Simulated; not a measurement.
## Cu (Copper): pressure against volume, fitted and tested on a withheld row

System: Cu (Copper), 1 Cu in the cell, space group Fm-3m. From the study “Cu (Copper, Fm-3m): phonons against volume”.

Method: DFT PBEsol, scalar-relativistic, plane waves, PAW. Settings shared by all rows: cutoff 420 eV, 24×24×24 k-mesh, Methfessel-Paxton occupations, smearing width 0.2 eV, search for lower states off, PAW set soft 2.

Each row is one run; the cell is scaled evenly and the fractional positions agree within 0.0002.

Computed values, one withheld (times on 8 threads of Arm Neoverse V1, shared host):

```tsv
volume (Å³/atom)	pressure (GPa)	time
10.977	5.52	0.79 s
11.147	2.64	0.78 s
11.486	?	0.79 s
11.656	-4.62	0.83 s
11.882	-7.27	0.9 s
```

What pressure should the row at volume = 11.486 Å³/atom hold? Fit a suitable law to the other rows.

**Law.** The bulk modulus is B = −dP/d ln V, and it changes with volume, so the pressure is fitted as a parabola in u = ln(V/11.486). In symbols, P = c0 + c1 u + c2 u², with pressure in GPa.

**Fit.** Least squares on 4 rows gives c0 = -2.4074, c1 = -156.818 and c2 = 396.849.

```tsv
volume (Å³/atom)	u	computed	fit	computed − fit
10.977	-0.045327	5.52	5.516	0.004
11.147	-0.029958	2.64	2.647	-0.007
11.656	0.014692	-4.62	-4.626	0.006
11.882	0.033896	-7.27	-7.267	-0.003
```

At V = 11.486, where u = 0, the slope gives B = −dP/d ln V = 157 GPa. The fit crosses zero pressure at u = -0.0148, V = 11.32 Å³/atom.

**Prediction.** At volume = 11.486 Å³/atom, u = 0, so the law predicts -2.407 GPa. The computed value is -2.41 GPa, within one unit of its last digit of the prediction. The row lies between fitted rows, so this is an interpolation.

[Logs are printed without paths, hosts, clocks, repeated set-up lines and the standing remarks that a program may print on its own settings, such as how far it seeks lower states.]

[Hosts, paths, dates, database ids (printed as entryN), source tags and the programs' standing remarks are cut or masked in the printed files.]

[A step with changed settings may run another functional than the one named; its input shows which.]
